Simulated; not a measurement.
## MnGaGe: which magnetic order is lowest

A self-consistent run ends on one state, which hangs on the start. Several orders of MnGaGe are therefore started and their energies compared.

Main program and level: unnamed code; PBEsol; plane-wave spin-polarised DFT, collinear, default PAW files, self-consistent single point.

In doubt: warnings of the run leave room for a lower electronic state (steps 3, 4, 5), so energies may not be the lowest and differences between runs may mislead.

**1. The starting structure**

The structure is tetragonal, space group P4/nmm (No. 129). Conventional cell: a = 3.946 Å, b = 3.946 Å, c = 5.911 Å, α = 90.00°, β = 90.00°, γ = 90.00°. Nearest to Mn lie 4 Ge at 2.58 Å and 4 Ga at 2.64 Å and 4 Mn at 2.79 Å. Ga has 5 Ge at 2.50 to 2.79 Å and 4 Mn at 2.64 Å nearest. Ge has 5 Ga at 2.50 to 2.79 Å and 4 Mn at 2.58 Å nearest. Farther neighbours are not listed.

Coordinates:

```cif
data_structure
_symmetry_space_group_name_H-M 'P4/nmm:1'
_symmetry_Int_Tables_number 129
_cell_length_a 3.9460
_cell_length_b 3.9460
_cell_length_c 5.9109
_cell_angle_alpha 90.000
_cell_angle_beta 90.000
_cell_angle_gamma 90.000
_cell_volume 92.04
loop_
_atom_site_label
_atom_site_type_symbol
_atom_site_symmetry_multiplicity
_atom_site_Wyckoff_symbol
_atom_site_fract_x
_atom_site_fract_y
_atom_site_fract_z
_atom_site_occupancy
Mn1 Mn 2 a 0.00000 0.00000 0.00000 1
Ga1 Ga 2 c 0.00000 0.50000 0.70377 1
Ge1 Ge 2 c 0.00000 0.50000 0.28095 1
```

**2. Start 1: ferro ++**

The density is converged from the given moments; the state reached depends on that start.

All moments start parallel, the simplest order.

File input.yaml:

```yaml
crystal:
  lattice:
    - [3.945957, 0.0, 0.0]
    - [0.0, 3.945957, 0.0]
    - [0.0, 0.0, 5.910882]
  atoms:
    - { symbol: Mn, position: [0.0, 0.0, 0.0], spin: 3.5 }
    - { symbol: Mn, position: [0.5, 0.5, 0.0], spin: 3.5 }
    - { symbol: Ga, position: [0.0, 0.5, 0.703773] }
    - { symbol: Ga, position: [0.5, 0.0, 0.296227] }
    - { symbol: Ge, position: [0.0, 0.5, 0.280947] }
    - { symbol: Ge, position: [0.5, 0.0, 0.719053] }
magnetization:
  spin_polarized: true
kpoints:
  mp_grid: { grid: [10, 10, 6] }
hamiltonian:
  xc: pbesol
scf:
  occupations: { method: fermi_dirac, width: 0.1 }
checkpoint:
  write: ground.run
  compress: false
  write_wavefunctions: false
  write_every: 100000
```

Command:

```bash
> dft run input.yaml --threads 8 --pin off --max-ram 15360MiB --backend cpu --events-out ev --progress --plain --runs-dir out
```

Numbers of over 12 decimals in the logs are rounded to 6 here.

The program printed:

```text
Engine: dft, aarch64-unknown-linux-gnu
Pseudopotentials: kind: paw
Pseudopotential: Mn, paw, valence charge 15, recommended cutoff 420 eV (normal), Mn.paw
Pseudopotential: Ga, paw, valence charge 13, recommended cutoff 420 eV (normal), Ga.paw
Pseudopotential: Ge, paw, valence charge 14, recommended cutoff 420 eV (normal), Ge.paw
Functional definition: PBEsol
  exchange = pbesol_x
  correlation = pbesol_c
Crystal: 6 atoms, lattice volume = 92.036 Å³
Basis set: ecut = 420 eV, 1803 PW (Γ)
Bands: 55, of which v1, the nominal top of the filled ones, is band 42 counted from 1 (41 counted from 0)
Symmetry: 16 space group operations
Space group: P4/nmm (ITA 129), of the structure as read, at distance tolerance 4.5e-5 Å
Magnetic group: BNS 129.411 (UNI 1071), of the structure as read, at distance tolerance 4.5e-5 Å
k-points: 84 of 600
Non-local potential: Mn, projectors of the file, l = 0: 3, l = 1: 2, l = 2: 3, l = 3: 1
Non-local potential: Ga, projectors of the file, l = 0: 2, l = 1: 2, l = 2: 3, l = 3: 1
Non-local potential: Ge, projectors of the file, l = 0: 2, l = 1: 2, l = 2: 3, l = 3: 1
PAW form: soft (Blöchl's): semilocal exchange-correlation on the pseudo side does not see the compensation charge
PAW frozen core: Mn, regenerated for the run's functional, and the local potential with it (the file was generated under x = pbe(κ = 0.804, μ = 0.219515), c = pbe(β = 0.066725))
PAW frozen core: Ga, regenerated for the run's functional, and the local potential with it (the file was generated under x = pbe(κ = 0.804, μ = 0.219515), c = pbe(β = 0.066725))
PAW frozen core: Ge, regenerated for the run's functional, and the local potential with it (the file was generated under x = pbe(κ = 0.804, μ = 0.219515), c = pbe(β = 0.066725))
PAW one-centre angular grid: Mn, 590 points (default); XC on 64 Gauss nodes
PAW one-centre angular grid: Ga, 590 points (default); XC on 64 Gauss nodes
PAW one-centre angular grid: Ge, 590 points (default); XC on 64 Gauss nodes
Initial density: superposition of atomic densities (chi_scale 0.1, normalization cell)
Starting moments: Σ|m| = 7 μB on 2 of 6 sites
Initial wavefunctions: pseudopotential atomic-orbital guess
Functional: x = pbesol(κ = 0.804, μ = 0.123457), c = pbesol(β = 0.046)
iter 1 solved again at ethr=3.10e-3 eV; its pass at ethr=3.10e-3 eV (dr2=2.60e0 eV) is discarded
SCF iter   1: F=—  HF=-23731.547025 eV  |F-HF|=—  |Δ(HF+E_count)|=         —  Δρ=8.26e-2 (↑8.26e-2 ↓5.47e-2)  dr2=2.62e0  dr2_m=3.64e0  M=3.935 μB ∫|m|=4.562 μB  β_m=0.30  ethr=3.10e-3  ⟨swp⟩=1.2  Hψ=40794  notcnv=0
Mixer restart at iter 1: flushing history
preconditioner: auto → Kerker (q_TF=auto, 2.687 Å⁻¹)  [metal: Δε(μ)=0.001 eV  Ē_g=16.568 eV  σ=0.100 eV  W_gap=0.00  n_scr=36 (ndim 8)  ℏωp=31.9 eV  f_vac=0.000  D(μ)=3.39/eV (n_scr^D=28)]
spin=Collinear: Kerker preconditioning applied to the charge; magnetization (m = ρ↑ − ρ↓) channel mixes plain (no charge-response kernel on spin).
SCF iter   2: F=—  HF=-23730.648257 eV  |F-HF|=—  |Δ(HF+E_count)|=   8.99e-1  Δρ=4.22e-2 (↑3.51e-2 ↓4.22e-2)  dr2=2.18e0  dr2_m=1.09e0  M=4.204 μB ∫|m|=4.895 μB  β_m=0.46  ethr=3.10e-3  ⟨swp⟩=2.0  Hψ=11563  notcnv=0
SCF iter   3: F=—  HF=-23731.738144 eV  |F-HF|=—  |Δ(HF+E_count)|=    1.09e0  Δρ=2.67e-2 (↑1.76e-2 ↓2.67e-2)  dr2=1.76e0  dr2_m=3.37e-1  M=4.036 μB ∫|m|=4.719 μB  β_m=0.73  ethr=2.59e-3  ⟨swp⟩=2.4  Hψ=12301  notcnv=0  defer=303
SCF iter   4: F=—  HF=-23731.514065 eV  |F-HF|=—  |Δ(HF+E_count)|=   2.24e-1  Δρ=6.51e-3 (↑6.51e-3 ↓5.42e-3)  dr2=2.68e-1  dr2_m=1.63e-2  M=3.804 μB ∫|m|=4.394 μB  β_m=0.78  ethr=2.09e-3  ⟨swp⟩=3.0  Hψ=13676  notcnv=0  defer=374
SCF iter   5: F=—  HF=-23731.667615 eV  |F-HF|=—  |Δ(HF+E_count)|=         —  Δρ=9.14e-3 (↑3.14e-3 ↓9.14e-3)  dr2=1.19e-1  dr2_m=1.01e-2  M=3.935 μB ∫|m|=4.493 μB  β_m=0.78  ethr=3.20e-4  ⟨swp⟩=3.1  Hψ=18107  notcnv=0  defer=381
Mixer restart at iter 5: flushing history
SCF iter   6: F=—  HF=-23731.739306 eV  |F-HF|=—  |Δ(HF+E_count)|=   7.17e-2  Δρ=8.41e-3 (↑8.41e-3 ↓5.02e-3)  dr2=1.07e-2  dr2_m=3.42e-2  M=4.089 μB ∫|m|=4.679 μB  β_m=0.78  ethr=1.41e-4  ⟨swp⟩=2.0  Hψ=17782  notcnv=0  defer=381
SCF iter   7: F=—  HF=-23731.722905 eV  |F-HF|=—  |Δ(HF+E_count)|=   1.64e-2  Δρ=3.93e-3 (↑1.50e-3 ↓3.93e-3)  dr2=3.33e-2  dr2_m=1.51e-3  M=4.069 μB ∫|m|=4.655 μB  β_m=0.81  ethr=1.27e-5  ⟨swp⟩=2.0  Hψ=19391  notcnv=0  defer=359
SCF iter   8: F=—  HF=-23731.719695 eV  |F-HF|=—  |Δ(HF+E_count)|=   3.21e-3  Δρ=2.63e-3 (↑2.63e-3 ↓9.39e-4)  dr2=7.62e-3  dr2_m=6.83e-4  M=4.150 μB ∫|m|=4.763 μB  β_m=0.85  ethr=1.27e-5  ⟨swp⟩=2.1  Hψ=18340  notcnv=0  defer=356
SCF iter   9: F=—  HF=-23731.720955 eV  |F-HF|=—  |Δ(HF+E_count)|=   1.26e-3  Δρ=9.95e-4 (↑9.95e-4 ↓7.81e-4)  dr2=2.55e-3  dr2_m=1.87e-5  M=4.134 μB ∫|m|=4.747 μB  β_m=0.76  ethr=9.08e-6  ⟨swp⟩=2.0  Hψ=16147  notcnv=0  defer=356
SCF iter  10: F=—  HF=-23731.720577 eV  |F-HF|=—  |Δ(HF+E_count)|=   3.78e-4  Δρ=3.54e-4 (↑3.54e-4 ↓1.18e-4)  dr2=1.96e-4  dr2_m=1.45e-5  M=4.125 μB ∫|m|=4.734 μB  β_m=0.84  ethr=3.03e-6  ⟨swp⟩=2.0  Hψ=14937  notcnv=0  defer=356
SCF iter  11: F=—  HF=-23731.720578 eV  |F-HF|=—  |Δ(HF+E_count)|=   9.13e-7  Δρ=6.78e-5 (↑6.78e-5 ↓6.69e-5)  dr2=2.34e-5  dr2_m=4.46e-8  M=4.123 μB ∫|m|=4.732 μB  β_m=0.68  ethr=2.33e-7  ⟨swp⟩=2.0  Hψ=15034  notcnv=0  defer=356
SCF iter  12: F=—  HF=-23731.720569 eV  |F-HF|=—  |Δ(HF+E_count)|=   8.87e-6  Δρ=5.11e-5 (↑2.91e-5 ↓5.11e-5)  dr2=9.59e-6  dr2_m=1.42e-7  M=4.124 μB ∫|m|=4.733 μB  β_m=0.84  ethr=2.78e-8  ⟨swp⟩=2.0  Hψ=12778  notcnv=0  defer=356
SCF iter  13: F=—  HF=-23731.720571 eV  |F-HF|=—  |Δ(HF+E_count)|=   1.68e-6  Δρ=1.45e-5 (↑1.45e-5 ↓7.45e-6)  dr2=4.51e-7  dr2_m=1.72e-8  M=4.123 μB ∫|m|=4.732 μB  β_m=0.92  ethr=1.14e-8  ⟨swp⟩=2.0  Hψ=10479  notcnv=0  defer=356
SCF iter  14: F=—  HF=-23731.720571 eV  |F-HF|=—  |Δ(HF+E_count)|=   3.15e-8  Δρ=3.75e-6 (↑2.52e-6 ↓3.75e-6)  dr2=1.37e-8  dr2_m=6.15e-9  M=4.123 μB ∫|m|=4.732 μB  β_m=0.96  ethr=5.37e-10  ⟨swp⟩=2.0  Hψ=11014  notcnv=0  defer=356
SCF iter  15: F=-23731.720571 eV  HF=-23731.720571 eV  |F-HF|=5.60e-9  |Δ(HF+E_count)|=   2.44e-8  Δρ=1.30e-6 (↑1.30e-6 ↓9.64e-7)  dr2=5.87e-9  dr2_m=3.67e-11  M=4.123 μB ∫|m|=4.732 μB  ethr=1.63e-11  ⟨swp⟩=1.6  Hψ=22193  notcnv=0
SCF 1 converged in 15 iterations: F = -23731.720571 eV  dr2 = 5.87e-9
  greatest PAW one-centre occupation: 1.001 electrons in one spin orbital (limit 2), on the Mn atom at site 1 (counted from 0), in its partial waves of l = 1
SCF converged after 15 iterations
Magnetization: 4.1233 μB (44.0616 up, 39.9384 down)
Absolute magnetization: 4.7321 μB (∫|ρ↑−ρ↓|, with the PAW one-centre terms)
Spin contamination: 0.1723 ħ² per cell (⟨S²⟩ above its minimum at these occupations)
Per-site moments (μB) at R_I (Å): [(2.117009, 1.063769), (2.117009, 1.063769), (-0.027347, 1.030951), (-0.027347, 1.030951), (-0.056367, 1.030951), (-0.056367, 1.030951)]
Free energy (F): -23731.720571 eV
Harris-Foulkes:  -23731.720571 eV  (|F-HF|=5.60e-9)
Internal energy: -23731.615170 eV  (E = F + TS)
E sigma→0 (E₀):  -23731.667870 eV
Entropy (-TS):   -0.105401 eV (-17.567 meV/atom)
Fermi energy:    13.439141 eV
--- Per-component energies (eV) ---
  E_band       = -665.944541
  E_kinetic    = 1071.184568
  E_local      = -11855.774781  (includes V_loc(G=0)·N_el)
  E_nonlocal   = 2178.767608
  E_hartree    = 5263.266710
  E_xc         = -515.780971
  E_vxc        = -539.892221  (∫ρ·V_xc dr)
  E_paw        = -10399.148128  (= ΣΔE_a)
  E_vpaw       = -2046.768120  (= ΣTr[D̂ρ^β])
  E_aug_tail   = 0.000049  (compensation charges beyond the density's cutoff)
  E_ewald      = -9478.031355
  E_core_change = 3.901129  (= ΣΔE_core)
  E_smearing   = -0.105401  (= −TS)
  E_closure    = 0.000000  (closes the sum)
  Σ components = -23731.720571   (vs F -23731.720571, Δ=0.00e0)
```

Wall time 14 s (8 threads of Arm Neoverse V1, shared host); peak memory 0.98 GiB.

Reading the cycles: dr2 is the Hartree energy of the density residual (eV), the measure of convergence; HF is the Harris–Foulkes estimate of the energy, which meets the free energy F at convergence.

Site moment by atom:

```csv
atom,site moment (μB)
Mn1,2.12
Mn2,2.12
Ga3,-0.03
Ga4,-0.03
Ge5,-0.06
Ge6,-0.06
```

The run ends ferromagnetic, with moments up to 2.12 μB.

**3. Run 2 (antiferro +−)**

Opposed moments come next; the k mesh has the same density, so that energies compare.

input.yaml, as its differences from that of step 2:

```diff
@@ -7,3 +7,3 @@
     - { symbol: Mn, position: [0.0, 0.0, 0.0], spin: 3.5 }
-    - { symbol: Mn, position: [0.5, 0.5, 0.0], spin: 3.5 }
+    - { symbol: Mn, position: [0.5, 0.5, 0.0], spin: -3.5 }
     - { symbol: Ga, position: [0.0, 0.5, 0.703773] }
```

The program printed:

```text
[...]
Crystal: 6 atoms, lattice volume = 92.036 Å³
Basis set: ecut = 420 eV, 1803 PW (Γ)
Bands: 55, of which v1, the nominal top of the filled ones, is band 42 counted from 1 (41 counted from 0)
Symmetry: 8 space group operations
[...]
k-points: 84 of 600 (time reversal used)
[...]
Starting moments: Σ|m| = 7 μB on 2 of 6 sites
Starting magnetic order: antiferromagnet; an inversion exchanges its spin sublattices: spin-degenerate at every k-point
[...]
SCF iter  16: F=-23731.541113 eV  HF=-23731.541113 eV  |F-HF|=1.64e-8  |Δ(HF+E_count)|=   3.18e-9  Δρ=1.98e-6 (↑1.98e-6 ↓1.81e-6)  dr2=1.77e-8  dr2_m=2.45e-10  M=-0.000 μB ∫|m|=5.599 μB  ethr=1.78e-12  ⟨swp⟩=1.0  Hψ=24344  notcnv=0
SCF 1 converged in 16 iterations: F = -23731.541113 eV  dr2 = 1.77e-8
[...]
WARN: an SCF from ferromagnetic starting moments (-3.50, -3.50, 0.00, 0.00, 0.00, 0.00 Bohr magnetons, atom by atom) was not made, by what the run has read of turns of its moments that order reads lower: the deck asks for what bars it, or types moments that do (magnetization.spin_polarized, in the input reference, names some of the keys), or the run goes by scf.lower_state_search: light, the default, which as a rule tries one only behind a close that has lost an order of both signs, or on which an open d or half-filled 4f shell of a PAW file has lost a moment that was set nearer to Hund's than to what is left; [rest of the remark cut]
SCF converged after 16 iterations
Magnetization: -0.0000 μB (42.0000 up, 42.0000 down)
Absolute magnetization: 5.6084 μB (∫|ρ↑−ρ↓|, with the PAW one-centre terms)
[...]
Per-site moments (μB) at R_I (Å): [(2.494430, 1.063769), (-2.494431, 1.063769), (-4.7698162685842346e-9, 1.030951), (-4.769816276675742e-9, 1.030951), (7.2724554436924e-8, 1.030951), (7.272455400766761e-8, 1.030951)]
Free energy (F): -23731.541113 eV
[...]
Internal energy: -23731.416191 eV  (E = F + TS)
E sigma→0 (E₀):  -23731.478652 eV
Entropy (-TS):   -0.124921 eV (-20.820 meV/atom)
Fermi energy:    13.360684 eV
[...]
```

Elapsed: 24 s, on 8 threads; peak memory 0.95 GiB; 2.9 min of CPU time.

Site moment by atom:

```csv
atom,site moment (μB)
Mn1,2.49
Mn2,-2.49
Ga3,0.00
Ga4,0.00
Ge5,0.00
Ge6,0.00
```

The run ends antiferromagnetic, with moments up to 2.49 μB, 29.9 meV an atom above the first run in free energy.

**4. Order 3, typed as antiferro q=(0,1/2,0) +−+−**

Wavevectors q are in fractions of the reciprocal vectors of the first cell as typed.

The cell is doubled to 12 atoms to hold this order.

input.yaml, the sections that differ from step 3:

```yaml
crystal:
  lattice:
    - [3.945957, 0.0, 0.0]
    - [0.0, 7.891914, 0.0]
    - [0.0, 0.0, 5.910882]
  atoms:
    - { symbol: Mn, position: [0.0, 0.0, 0.0], spin: 3.5 }
    - { symbol: Mn, position: [0.0, 0.5, 0.0], spin: -3.5 }
    - { symbol: Mn, position: [0.5, 0.25, 0.0], spin: 3.5 }
    - { symbol: Mn, position: [0.5, 0.75, 0.0], spin: -3.5 }
    - { symbol: Ga, position: [0.0, 0.25, 0.703773] }
    - { symbol: Ga, position: [0.0, 0.75, 0.703773] }
    - { symbol: Ga, position: [0.5, 0.0, 0.296227] }
    - { symbol: Ga, position: [0.5, 0.5, 0.296227] }
    - { symbol: Ge, position: [0.0, 0.25, 0.280947] }
    - { symbol: Ge, position: [0.0, 0.75, 0.280947] }
    - { symbol: Ge, position: [0.5, 0.0, 0.719053] }
    - { symbol: Ge, position: [0.5, 0.5, 0.719053] }
kpoints:
  mp_grid: { grid: [10, 5, 6] }
# magnetization, hamiltonian, scf, checkpoint: as in step 3
```

The program printed:

```text
[...]
Crystal: 12 atoms, lattice volume = 184.072 Å³
Basis set: ecut = 420 eV, 3613 PW (Γ)
Bands: 110, of which v1, the nominal top of the filled ones, is band 84 counted from 1 (83 counted from 0)
Symmetry: 4 space group operations
[...]
k-points: 96 of 300
[...]
Starting moments: Σ|m| = 14 μB on 4 of 12 sites
[...]
Free energy (F): -47463.221448 eV
[...]
Internal energy: -47463.009155 eV  (E = F + TS)
E sigma→0 (E₀):  -47463.115302 eV
Entropy (-TS):   -0.212294 eV (-17.691 meV/atom)
Fermi energy:    13.361134 eV
[...]
[key lines of the parts left out:]
SCF converged after 15 iterations
Magnetization: 0.0000 μB (84.0000 up, 84.0000 down)
```

Run time: 51 s. Hardware: 8 threads; peak memory 2.8 GiB; 6.6 min of CPU time.

Site moment by atom:

```csv
atom,site moment (μB)
Mn1,2.27
Mn2,-2.27
Mn3,2.27
Mn4,-2.27
Ga5,-0.01
Ga6,0.01
Ga7,-0.01
Ga8,0.01
Ge9,-0.02
Ge10,0.02
Ge11,-0.02
Ge12,0.02
```

The run ends antiferromagnetic, with moments up to 2.27 μB, 18.3 meV an atom above the first run in free energy.

**5. Order 4, typed as antiferro q=(0,1/2,1/2) +−+−**

A self-consistent run from these starting moments shows which magnetic state they lead to.

This order needs a doubled cell of 12 atoms.

This run holds the same structure in another cell (c 5.911 → 7.107 Å, α 90.0 → 56.3°).

File input.yaml:

```yaml
crystal:
  lattice:
    - [3.945957, 0.0, 0.0]
    - [0.0, 7.891914, 0.0]
    - [0.0, 3.945957, 5.910882]
  atoms:
    - { symbol: Mn, position: [0.0, 0.0, 0.0], spin: 3.5 }
    - { symbol: Mn, position: [0.0, 0.5, 0.0], spin: -3.5 }
    - { symbol: Mn, position: [0.5, 0.25, 0.0], spin: 3.5 }
    - { symbol: Mn, position: [0.5, 0.75, 0.0], spin: -3.5 }
    - { symbol: Ga, position: [0.0, 0.8981135, 0.703773] }
    - { symbol: Ga, position: [0.0, 0.3981135, 0.703773] }
    - { symbol: Ga, position: [0.5, 0.8518865, 0.296227] }
    - { symbol: Ga, position: [0.5, 0.3518865, 0.296227] }
    - { symbol: Ge, position: [0.0, 0.1095265, 0.280947] }
    - { symbol: Ge, position: [0.0, 0.6095265, 0.280947] }
    - { symbol: Ge, position: [0.5, 0.6404735, 0.719053] }
    - { symbol: Ge, position: [0.5, 0.1404735, 0.719053] }
magnetization:
  spin_polarized: true
kpoints:
  mp_grid: { grid: [9, 6, 6] }
hamiltonian:
  xc: pbesol
scf:
  occupations: { method: fermi_dirac, width: 0.1 }
checkpoint:
  write: ground.run
  compress: false
  write_wavefunctions: false
  write_every: 100000
```

The program printed:

```text
[...]
Crystal: 12 atoms, lattice volume = 184.072 Å³
Basis set: ecut = 420 eV, 3623 PW (Γ)
Bands: 110, of which v1, the nominal top of the filled ones, is band 84 counted from 1 (83 counted from 0)
Symmetry: 4 space group operations
[...]
k-points: 100 of 324
[...]
Starting moments: Σ|m| = 14 μB on 4 of 12 sites
[...]
Free energy (F): -47463.215674 eV
[...]
Internal energy: -47463.013736 eV  (E = F + TS)
E sigma→0 (E₀):  -47463.114705 eV
Entropy (-TS):   -0.201938 eV (-16.828 meV/atom)
Fermi energy:    13.355130 eV
[...]
[key lines of the parts left out:]
SCF converged after 14 iterations
Magnetization: 0.0000 μB (84.0000 up, 84.0000 down)
```

Run time: 48 s. Hardware: 8 threads; peak memory 2.9 GiB; 6.2 min of CPU time.

The run ends antiferromagnetic, with moments up to 2.25 μB, 18.8 meV an atom above the first run in free energy.

(Continued in part 2 of 2.)

[Logs and program files are shortened in this print: banners, set-up blocks, solver, clock and traceback lines can be left out without a mark of their own.]

[Logs are printed without paths, hosts, clocks, repeated set-up lines and the standing remarks that a program may print on its own settings, such as how far it seeks lower states.]

[Hosts, paths, dates, database ids (printed as entryN), source tags and the programs' standing remarks are cut or masked in the printed files.]

[Where a cell is said to come from a database of computed structures, the database is the Materials Project.]
